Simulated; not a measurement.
# Migration in Al2ZnS4 (Fd-3m): H turning about S, charge +1

Aim: the barrier of one jump in Al2ZnS4 (Fd-3m) at charge +1: H turning about S. The model is a cell of 56 host atoms with 1 H put in; H is the atom that moves.

Method: plane-wave PAW DFT, PBEsol; nudged elastic band between two relaxed defect structures at fixed charge in a uniform background.

### Step 1. Starting point

The cell holds 57 atoms: 16 Al, 8 Zn, 32 S and 1 H. Cell: a = 9.974 Å, b = 9.974 Å, c = 9.974 Å, α = 90.0°, β = 90.0°, γ = 90.0°. It derives from Al2ZnS4 (space group Fd-3m). Nearest the centre at fractional (0.480, 0.568, 0.568): H57 at 0.68 Å, S26 at 1.18 Å, Al12 at 1.65 Å, Al6 at 2.26 Å, Al1 at 2.26 Å, S56 at 2.33 Å, S51 at 2.33 Å, S33 at 2.76 Å. The cell carries charge +1.

The cell's shortest repeat is 10.0 Å.

### Step 2. Relaxation of the start point, charge +1

The ends come first: from an unrelaxed start the top is counted from too high an energy, and the barrier comes out too low. Small random displacements break the symmetry of the ideal sites, so that the defect can distort if it gains by it. The charge of +1 is set by the electron count, and a uniform background keeps the cell neutral.

Input file qp1_c56k1s.start/input.yaml:

```yaml
crystal:
  lattice:
    - [9.9740448, 0.0, 0.0]
    - [0.0, 9.9740448, 0.0]
    - [0.0, 0.0, 9.9740448]
  atoms:
    - { symbol: Al, position: [0.375, 0.375, 0.625] }
    - { symbol: Al, position: [0.375, 0.875, 0.125] }
    - { symbol: Al, position: [0.875, 0.375, 0.125] }
    - { symbol: Al, position: [0.875, 0.875, 0.625] }
    - { symbol: Al, position: [0.375, 0.125, 0.875] }
    - { symbol: Al, position: [0.375, 0.625, 0.375] }
    - { symbol: Al, position: [0.875, 0.125, 0.375] }
    - { symbol: Al, position: [0.875, 0.625, 0.875] }
    - { symbol: Al, position: [0.125, 0.125, 0.625] }
    - { symbol: Al, position: [0.125, 0.625, 0.125] }
    - { symbol: Al, position: [0.625, 0.125, 0.125] }
    - { symbol: Al, position: [0.625, 0.625, 0.625] }
    - { symbol: Al, position: [0.125, 0.375, 0.875] }
    - { symbol: Al, position: [0.125, 0.875, 0.375] }
    - { symbol: Al, position: [0.625, 0.375, 0.375] }
    - { symbol: Al, position: [0.625, 0.875, 0.875] }
    - { symbol: Zn, position: [0.25, 0.25, 0.25] }
    - { symbol: Zn, position: [0.25, 0.75, 0.75] }
    - { symbol: Zn, position: [0.75, 0.25, 0.75] }
    - { symbol: Zn, position: [0.75, 0.75, 0.25] }
    - { symbol: Zn, position: [0.0, 0.0, 0.0] }
    - { symbol: Zn, position: [0.0, 0.5, 0.5] }
    - { symbol: Zn, position: [0.5, 0.0, 0.5] }
    - { symbol: Zn, position: [0.5, 0.5, 0.0] }
    - { symbol: S, position: [0.38406687, 0.11593313, 0.11593313] }
    - { symbol: S, position: [0.38406687, 0.61593313, 0.61593313] }
    - { symbol: S, position: [0.88406687, 0.11593313, 0.61593313] }
    - { symbol: S, position: [0.88406687, 0.61593313, 0.11593313] }
    - { symbol: S, position: [0.36593313, 0.36593313, 0.86593313] }
    - { symbol: S, position: [0.36593313, 0.86593313, 0.36593313] }
    - { symbol: S, position: [0.86593313, 0.36593313, 0.36593313] }
    - { symbol: S, position: [0.86593313, 0.86593313, 0.86593313] }
    - { symbol: S, position: [0.38406687, 0.38406687, 0.38406687] }
    - { symbol: S, position: [0.38406687, 0.88406687, 0.88406687] }
    - { symbol: S, position: [0.88406687, 0.38406687, 0.88406687] }
    - { symbol: S, position: [0.88406687, 0.88406687, 0.38406687] }
    - { symbol: S, position: [0.36593313, 0.13406687, 0.63406687] }
    - { symbol: S, position: [0.36593313, 0.63406687, 0.13406687] }
    - { symbol: S, position: [0.86593313, 0.13406687, 0.13406687] }
    - { symbol: S, position: [0.86593313, 0.63406687, 0.63406687] }
    - { symbol: S, position: [0.13406687, 0.36593313, 0.63406687] }
    - { symbol: S, position: [0.13406687, 0.86593313, 0.13406687] }
    - { symbol: S, position: [0.63406687, 0.36593313, 0.13406687] }
    - { symbol: S, position: [0.63406687, 0.86593313, 0.63406687] }
    - { symbol: S, position: [0.13406687, 0.13406687, 0.86593313] }
    - { symbol: S, position: [0.13406687, 0.63406687, 0.36593313] }
    - { symbol: S, position: [0.63406687, 0.13406687, 0.36593313] }
    - { symbol: S, position: [0.63406687, 0.63406687, 0.86593313] }
    - { symbol: S, position: [0.11593313, 0.38406687, 0.11593313] }
    - { symbol: S, position: [0.11593313, 0.88406687, 0.61593313] }
    - { symbol: S, position: [0.61593313, 0.38406687, 0.61593313] }
    - { symbol: S, position: [0.61593313, 0.88406687, 0.11593313] }
    - { symbol: S, position: [0.11593313, 0.11593313, 0.38406687] }
    - { symbol: S, position: [0.11593313, 0.61593313, 0.88406687] }
    - { symbol: S, position: [0.61593313, 0.11593313, 0.88406687] }
    - { symbol: S, position: [0.61593313, 0.61593313, 0.38406687] }
    - { symbol: H, position: [0.480459, 0.615625, 0.519541] }
total_charge: 1
basis:
  ecutwfc: 420
  xc_grid: 2
hamiltonian:
  xc: pbesol
kpoints:
  mp_grid: { grid: [1, 1, 1], shift: [0.25, 0.25, 0.25] }
scf:
  occupations: { method: fixed }
  max_iter: 100
output:
  forces: true
relax:
  f_tol: 0.02
  max_steps: 70
  random_displacement: { amplitude: 0.03, seed: 5378 }
```

Command:

```bash
$ dft run input.yaml --threads 8 --pin off --max-ram 14131MiB --backend cpu --events-out ev --progress --plain --runs-dir out
```

Numbers of over 12 decimals in the logs are rounded to 6 here.

The log of the run:

```text
[... repeated set-up lines and file paths are left out, and long positions are rounded to six places ...]
The last accepted step is kept in <dir> (removed where the run ends without a failure and the disk answers)
Engine: dft, x86_64-unknown-linux-gnu
Pseudopotentials: kind: paw
Pseudopotential: Al, paw, valence charge 3, recommended cutoff 420 eV (normal), Al.paw
Pseudopotential: Zn, paw, valence charge 12, recommended cutoff 420 eV (normal), Zn.paw
Pseudopotential: S, paw, valence charge 6, recommended cutoff 420 eV (normal), S.paw
Pseudopotential: H, paw, valence charge 1, recommended cutoff 420 eV (normal), H.paw
Functional definition: PBEsol
  exchange = pbesol_x
  correlation = pbesol_c
Crystal: 57 atoms, lattice volume = 992.234 Å³
Basis set: ecut = 420 eV, 19381 PW (Γ), exchange–correlation on 144×144×144 points (8 copies of the dense FFT grid, shifted against one another)
Bands: 225, of which v1, the nominal top of the filled ones, is band 168 counted from 1 (167 counted from 0)
Symmetry: 1 space group operations
k-points: 1
Non-local potential: Al, projectors of the file, l = 0: 2, l = 1: 2, l = 2: 1
Non-local potential: Zn, projectors of the file, l = 0: 2, l = 1: 2, l = 2: 3, l = 3: 1
Non-local potential: S, projectors of the file, l = 0: 2, l = 1: 2, l = 2: 2
Non-local potential: H, projectors of the file, l = 0: 2, l = 1: 1
PAW form: soft (Blöchl's): semilocal exchange-correlation on the pseudo side does not see the compensation charge
PAW frozen core: Al, regenerated for the run's functional, and the local potential with it (the file was generated under x = pbe(κ = 0.804, μ = 0.219515), c = pbe(β = 0.066725))
PAW frozen core: Zn, regenerated for the run's functional, and the local potential with it (the file was generated under x = pbe(κ = 0.804, μ = 0.219515), c = pbe(β = 0.066725))
PAW frozen core: S, regenerated for the run's functional, and the local potential with it (the file was generated under x = pbe(κ = 0.804, μ = 0.219515), c = pbe(β = 0.066725))
PAW one-centre angular grid: Al, 110 points (default); XC on 64 Gauss nodes
PAW one-centre angular grid: Zn, 590 points (default); XC on 64 Gauss nodes
PAW one-centre angular grid: S, 110 points (default); XC on 64 Gauss nodes
PAW one-centre angular grid: H, 110 points (default); XC on 64 Gauss nodes
Initial density: superposition of atomic densities (neutral atoms scaled as one to the charged cell's electrons: chi_scale 0, normalization atom), corrected by the library's trained network
Initial wavefunctions: pseudopotential atomic-orbital guess
Functional: x = pbesol(κ = 0.804, μ = 0.123457), c = pbesol(β = 0.046)
SCF iter   1: F=—  HF=-63037.219726 eV  |F-HF|=—  |Δ(HF+E_count)|=         —  Δρ=7.40e-3  dr2=9.05e-1  ethr=1.77e-3  ⟨swp⟩=5.0  Hψ=740  notcnv=0  defer=55
preconditioner: auto → Resta (q_TF=auto, 2.278 Å⁻¹)  ε∞=5.0  [insulator: Δε(μ)=2.447 eV  Ē_g=10.863 eV  n_scr=202 (ndim 8)  ℏωp=21.6 eV  f_vac=0.000  ε∞_Penn≈5.0]
SCF iter   2: F=—  HF=-63036.994623 eV  |F-HF|=—  |Δ(HF+E_count)|=   2.25e-1  Δρ=2.58e-3  dr2=1.04e-1  ethr=2.69e-4  ⟨swp⟩=3.0  Hψ=372  notcnv=0  defer=55
SCF iter   3: F=—  HF=-63036.961438 eV  |F-HF|=—  |Δ(HF+E_count)|=   3.32e-2  Δρ=1.67e-3  dr2=3.85e-2  ethr=3.10e-5  ⟨swp⟩=3.0  Hψ=344  notcnv=0  defer=46
automatic band count: iteration 3 solves 216 bands in place of 225: the levels show a gap, and the empty bands left out lie too high to hold charge; the band table lists the bands solved (type scf.n_extra_bands for more)
SCF iter   4: F=—  HF=-63036.952635 eV  |F-HF|=—  |Δ(HF+E_count)|=   8.80e-3  Δρ=6.82e-4  dr2=3.56e-3  ethr=1.15e-5  ⟨swp⟩=3.0  Hψ=312  notcnv=0  defer=46
SCF iter   5: F=—  HF=-63036.954729 eV  |F-HF|=—  |Δ(HF+E_count)|=   2.09e-3  Δρ=1.07e-4  dr2=1.89e-4  ethr=1.06e-6  ⟨swp⟩=2.0  Hψ=394  notcnv=0  defer=46
SCF iter   6: F=—  HF=-63036.954718 eV  |F-HF|=—  |Δ(HF+E_count)|=   1.07e-5  Δρ=5.74e-5  dr2=2.61e-5  ethr=5.64e-8  ⟨swp⟩=2.0  Hψ=308  notcnv=0  defer=46
SCF iter   7: F=—  HF=-63036.954737 eV  |F-HF|=—  |Δ(HF+E_count)|=   1.92e-5  Δρ=5.61e-5  dr2=2.04e-5  ethr=2.98e-9  ⟨swp⟩=4.0  Hψ=692  notcnv=0
SCF iter   8: F=-63036.954731 eV  HF=-63036.954730 eV  |F-HF|=2.12e-7  |Δ(HF+E_count)|=   6.68e-6  Δρ=1.42e-5  dr2=2.13e-6  ethr=2.98e-9  ⟨swp⟩=2.0  Hψ=695  notcnv=0
SCF 1 converged in 8 iterations: F = -63036.954731 eV  dr2 = 2.13e-6
  greatest PAW one-centre occupation: 0.984 electrons in one spin orbital (limit 2), on the Zn atom at site 17 (counted from 0), in its partial waves of l = 2
relax step   1: F+E_penalty+E_count = -63036.95473062 eV  Δ(F+E_penalty+E_count) = +0.000e0 eV  max|allowed force component| = 2.543e0 eV/Å  Δτ_max = 0.0000 Å  (8 SCF iters, dr2 threshold 1.00e-5 eV, accepted)
[... the SCF cycles and remarks between the steps are left out from here to the last step ...]
relax step   2: F+E_penalty+E_count = -63037.82981092 eV  Δ(F+E_penalty+E_count) = -8.751e-1 eV  max|allowed force component| = 1.080e0 eV/Å  Δτ_max = 0.1733 Å  (6 SCF iters, dr2 threshold 1.00e-4 eV, accepted)
relax step   3: F+E_penalty+E_count = -63038.10166490 eV  Δ(F+E_penalty+E_count) = -2.719e-1 eV  max|allowed force component| = 3.756e-1 eV/Å  Δτ_max = 0.1946 Å  (6 SCF iters, dr2 threshold 7.29e-5 eV, accepted)
relax step   4: F+E_penalty+E_count = -63038.16582671 eV  Δ(F+E_penalty+E_count) = -6.416e-2 eV  max|allowed force component| = 5.921e-1 eV/Å  Δτ_max = 0.1389 Å  (5 SCF iters, dr2 threshold 1.71e-5 eV, accepted)
relax step   5: F+E_penalty+E_count = -63038.26366686 eV  Δ(F+E_penalty+E_count) = -9.784e-2 eV  max|allowed force component| = 5.708e-1 eV/Å  Δτ_max = 0.1945 Å  (5 SCF iters, dr2 threshold 4.24e-5 eV, accepted)
relax step   6: F+E_penalty+E_count = -63038.34991156 eV  Δ(F+E_penalty+E_count) = -8.624e-2 eV  max|allowed force component| = 1.858e-1 eV/Å  Δτ_max = 0.1948 Å  (4 SCF iters, dr2 threshold 1.00e-4 eV, accepted)
relax step   7: F+E_penalty+E_count = -63038.40382380 eV  Δ(F+E_penalty+E_count) = -5.391e-2 eV  max|allowed force component| = 1.753e-1 eV/Å  Δτ_max = 0.1924 Å  (6 SCF iters, dr2 threshold 3.66e-6 eV, accepted)
relax step   8: F+E_penalty+E_count = -63038.46225927 eV  Δ(F+E_penalty+E_count) = -5.844e-2 eV  max|allowed force component| = 3.017e-1 eV/Å  Δτ_max = 0.2000 Å  (6 SCF iters, dr2 threshold 3.25e-6 eV, accepted)
relax step   9: F+E_penalty+E_count = -63038.53871534 eV  Δ(F+E_penalty+E_count) = -7.646e-2 eV  max|allowed force component| = 4.567e-1 eV/Å  Δτ_max = 0.1976 Å  (5 SCF iters, dr2 threshold 8.10e-5 eV, accepted)
relax step  10: F+E_penalty+E_count = -63038.61581795 eV  Δ(F+E_penalty+E_count) = -7.710e-2 eV  max|allowed force component| = 2.111e-1 eV/Å  Δτ_max = 0.2000 Å  (6 SCF iters, dr2 threshold 1.00e-4 eV, accepted)
relax step  11: F+E_penalty+E_count = -63038.63676409 eV  Δ(F+E_penalty+E_count) = -2.095e-2 eV  max|allowed force component| = 1.367e-1 eV/Å  Δτ_max = 0.1599 Å  (5 SCF iters, dr2 threshold 9.52e-6 eV, accepted)
relax step  12: F+E_penalty+E_count = -63038.64524460 eV  Δ(F+E_penalty+E_count) = -8.481e-3 eV  max|allowed force component| = 1.728e-1 eV/Å  Δτ_max = 0.1199 Å  (6 SCF iters, dr2 threshold 3.99e-6 eV, accepted)
relax step  13: F+E_penalty+E_count = -63038.65397131 eV  Δ(F+E_penalty+E_count) = -8.727e-3 eV  max|allowed force component| = 6.038e-2 eV/Å  Δτ_max = 0.1005 Å  (5 SCF iters, dr2 threshold 1.25e-5 eV, accepted)
relax step  14: F+E_penalty+E_count = -63038.65456877 eV  Δ(F+E_penalty+E_count) = -5.975e-4 eV  max|allowed force component| = 3.874e-2 eV/Å  Δτ_max = 0.0258 Å  (6 SCF iters, dr2 threshold 4.45e-7 eV, accepted)
relax step  15: F+E_penalty+E_count = -63038.65527290 eV  Δ(F+E_penalty+E_count) = -7.041e-4 eV  max|allowed force component| = 3.838e-2 eV/Å  Δτ_max = 0.0124 Å  (6 SCF iters, accepted)
relax step  16: F+E_penalty+E_count = -63038.65565228 eV  Δ(F+E_penalty+E_count) = -3.794e-4 eV  max|allowed force component| = 7.768e-3 eV/Å  Δτ_max = 0.0156 Å  (5 SCF iters, dr2 threshold 6.06e-7 eV, accepted)
iter 1 solved again at ethr=8.19e-11 eV; its pass at ethr=3.10e-3 eV (dr2=2.75e-7 eV) is discarded
SCF iter   1: F=—  HF=-63038.655153 eV  |F-HF|=—  |Δ(HF+E_count)|=         —  Δρ=5.02e-6  dr2=2.91e-7  ethr=8.19e-11  ⟨swp⟩=3.0  Hψ=553  notcnv=0  defer=44
automatic band count: iteration 1 solves 216 bands in place of 225: the levels show a gap, and the empty bands left out lie too high to hold charge; the band table lists the bands solved (type scf.n_extra_bands for more)
SCF iter   2: F=—  HF=-63038.655652 eV  |F-HF|=—  |Δ(HF+E_count)|=   5.00e-4  Δρ=2.74e-6  dr2=1.08e-7  ethr=8.19e-11  ⟨swp⟩=4.0  Hψ=439  notcnv=0  defer=44
SCF iter   3: F=-63038.655652 eV  HF=-63038.655652 eV  |F-HF|=9.31e-9  |Δ(HF+E_count)|=   7.55e-9  Δρ=1.65e-6  dr2=4.96e-8  ethr=2.98e-11  ⟨swp⟩=3.0  Hψ=552  notcnv=0
SCF 17 converged in 3 iterations: F = -63038.655652 eV  dr2 = 4.96e-8
relax step  17: F+E_penalty+E_count = -63038.65565237 eV  Δ(F+E_penalty+E_count) = -8.823e-8 eV  max|allowed force component| = 7.808e-3 eV/Å  Δτ_max = 0.0000 Å  (3 SCF iters, accepted)
SCF converged after 3 iterations
Free energy (F): -63038.655652 eV
Harris-Foulkes:  -63038.655652 eV  (|F-HF|=9.31e-9)
Internal energy: -63038.655652 eV  (E = F + TS)
E sigma→0 (E₀):  -63038.655652 eV
Fermi energy:    6.154180 eV
--- Per-component energies (eV) ---
  E_band       = 304.708091
  E_kinetic    = 4910.311845
  E_local      = -20261.307585  (includes V_loc(G=0)·N_el)
  E_nonlocal   = 5982.604149
  E_hartree    = 8391.177241
  E_xc         = -4824.714924
  E_vxc        = -3727.730160  (∫ρ·V_xc dr)
  E_paw        = -40293.191545  (= ΣΔE_a)
  E_vpaw       = -3381.517794  (= ΣTr[D̂ρ^β])
  E_aug_tail   = -0.004000  (compensation charges beyond the density's cutoff)
  E_ewald      = -16952.198276
  E_core_change = 8.667441  (= ΣΔE_core)
  E_smearing   = -0.000000  (= −TS)
  E_closure    = 0.000000  (closes the sum)
  E_deformation_potential = 13.413782  (in the stress; not in F)
  Σ components = -63038.655652   (vs F -63038.655652, Δ=0.00e0)
--- Forces (eV/Å), atoms counted from 1 ---
  atom   1  Al    -0.00066747    -0.00780762     0.00055900
  atom   2  Al    -0.00053052     0.00039202     0.00049763
  [... 3 atoms left out ...]
  atom   6  Al     0.00295559     0.00099104    -0.00624487
  [... 5 atoms left out ...]
  atom  12  Al     0.00525627     0.00542044    -0.00198130
  [... 2 atoms left out ...]
  atom  15  Al     0.00162754    -0.00105172    -0.00297833
  [... 10 atoms left out ...]
  atom  26  S     -0.00118056    -0.00369337    -0.00229981
  [... 6 atoms left out ...]
  atom  33  S      0.00111015    -0.00021914     0.00113276
  [... 14 atoms left out ...]
  atom  48  S     -0.00055463    -0.00356463     0.00275535
  [... 2 atoms left out ...]
  atom  51  S     -0.00374595     0.00039413    -0.00012448
  [... 4 atoms left out ...]
  atom  56  S     -0.00340099    -0.00003102     0.00035854
  atom  57  H      0.00677095     0.00247794    -0.00160158
  max |Σ_I F_I| component: 1.79e-5 eV/Å
--- Relaxed structure (17 steps of the walk, 17 accepted, 0 SCFs on fresh bases) ---
  F+E_penalty+E_count = -63038.65565237 eV   max|allowed force component| = 7.808e-3 eV/Å
  atoms:
    - { symbol: Al, position: [0.379787, 0.364641, 0.623705] }
    - { symbol: Al, position: [0.374789, 0.874212, 0.122362] }
    [... 3 atoms left out ...]
    - { symbol: Al, position: [0.372499, 0.623888, 0.365733] }
    [... 5 atoms left out ...]
    - { symbol: Al, position: [0.660337, 0.614481, 0.619361] }
    [... 2 atoms left out ...]
    - { symbol: Al, position: [0.624378, 0.372466, 0.370289] }
    [... 10 atoms left out ...]
    - { symbol: S, position: [0.356736, 0.620073, 0.612635] }
    [... 6 atoms left out ...]
    - { symbol: S, position: [0.384265, 0.384731, 0.384463] }
    [... 14 atoms left out ...]
    - { symbol: S, position: [0.634654, 0.631293, 0.857850] }
    [... 2 atoms left out ...]
    - { symbol: S, position: [0.617719, 0.383092, 0.613586] }
    [... 4 atoms left out ...]
    - { symbol: S, position: [0.614260, 0.614374, 0.386699] }
    - { symbol: H, position: [0.463759, 0.707160, 0.634912] }
```

It took 66 s on 8 threads of AMD EPYC 7R43, shared host; peak memory 1.5 GiB.

Relaxation path:

| step | energy less that of the first step (eV) | largest force component (eV/Å) |
| --- | --- | --- |
| 1 | 0.0000 | 2.5434 |
| 2 | -0.8751 | 1.0799 |
| 3 | -1.1469 | 0.3756 |
| 4 | -1.2111 | 0.5921 |
| 5 | -1.3089 | 0.5708 |
| 6 | -1.3952 | 0.1858 |
| 7 | -1.4491 | 0.1753 |
| 8 | -1.5075 | 0.3017 |
| 9 | -1.5840 | 0.4567 |
| 10 | -1.6611 | 0.2111 |
| 11 | -1.6820 | 0.1367 |
| 12 | -1.6905 | 0.1728 |
| 13 | -1.6992 | 0.0604 |
| 14 | -1.6998 | 0.0387 |
| 15 | -1.7005 | 0.0384 |
| 16 | -1.7009 | 0.0078 |
| 17 | -1.7009 | 0.0078 |

The atoms that moved most (Å, from the sites as typed, ahead of the random displacement, the mean shift of all atoms taken out):

| atom | dx | dy | dz | length |
| --- | --- | --- | --- | --- |
| H57 | -0.169 | 0.911 | 1.154 | 1.480 |
| Al12 | 0.350 | -0.107 | -0.053 | 0.370 |
| S26 | -0.275 | 0.039 | -0.029 | 0.279 |
| Zn18 | -0.164 | 0.102 | 0.103 | 0.219 |
| S40 | 0.196 | -0.001 | -0.002 | 0.196 |
| Zn22 | 0.048 | -0.075 | -0.084 | 0.123 |
| Al1 | 0.046 | -0.105 | -0.009 | 0.115 |
| Al6 | -0.027 | -0.013 | -0.089 | 0.094 |

Neighbours of H57 at the end:

| atom | distance (Å) |
| --- | --- |
| S26 | 1.394 |
| Al12 | 2.173 |
| S44 | 2.267 |
| Zn18 | 2.665 |
| S48 | 2.902 |
| Al6 | 2.954 |
| S56 | 3.040 |
| S34 | 3.128 |

Numbers from this step:

```yaml
free_energy: -63038.6557 eV
r_m_s_move_of_the_farther_half_of_the_atoms: 0.01991 Å
largest_move_from_the_ideal_geometry_of_this_structure_a_common_shift_of_the_far_atoms_taken_out: 1.504 Å
```

The relaxation gained 1.701 eV and ended with a largest force component of 0.0078 eV/Å.

(Continued in part 2 of 3.)

[Logs are printed without paths, hosts, clocks, repeated set-up lines and the standing remarks that a program may print on its own settings, such as how far it seeks lower states.]

[Hosts, paths, dates, database ids (printed as entryN), source tags and the programs' standing remarks are cut or masked in the printed files.]
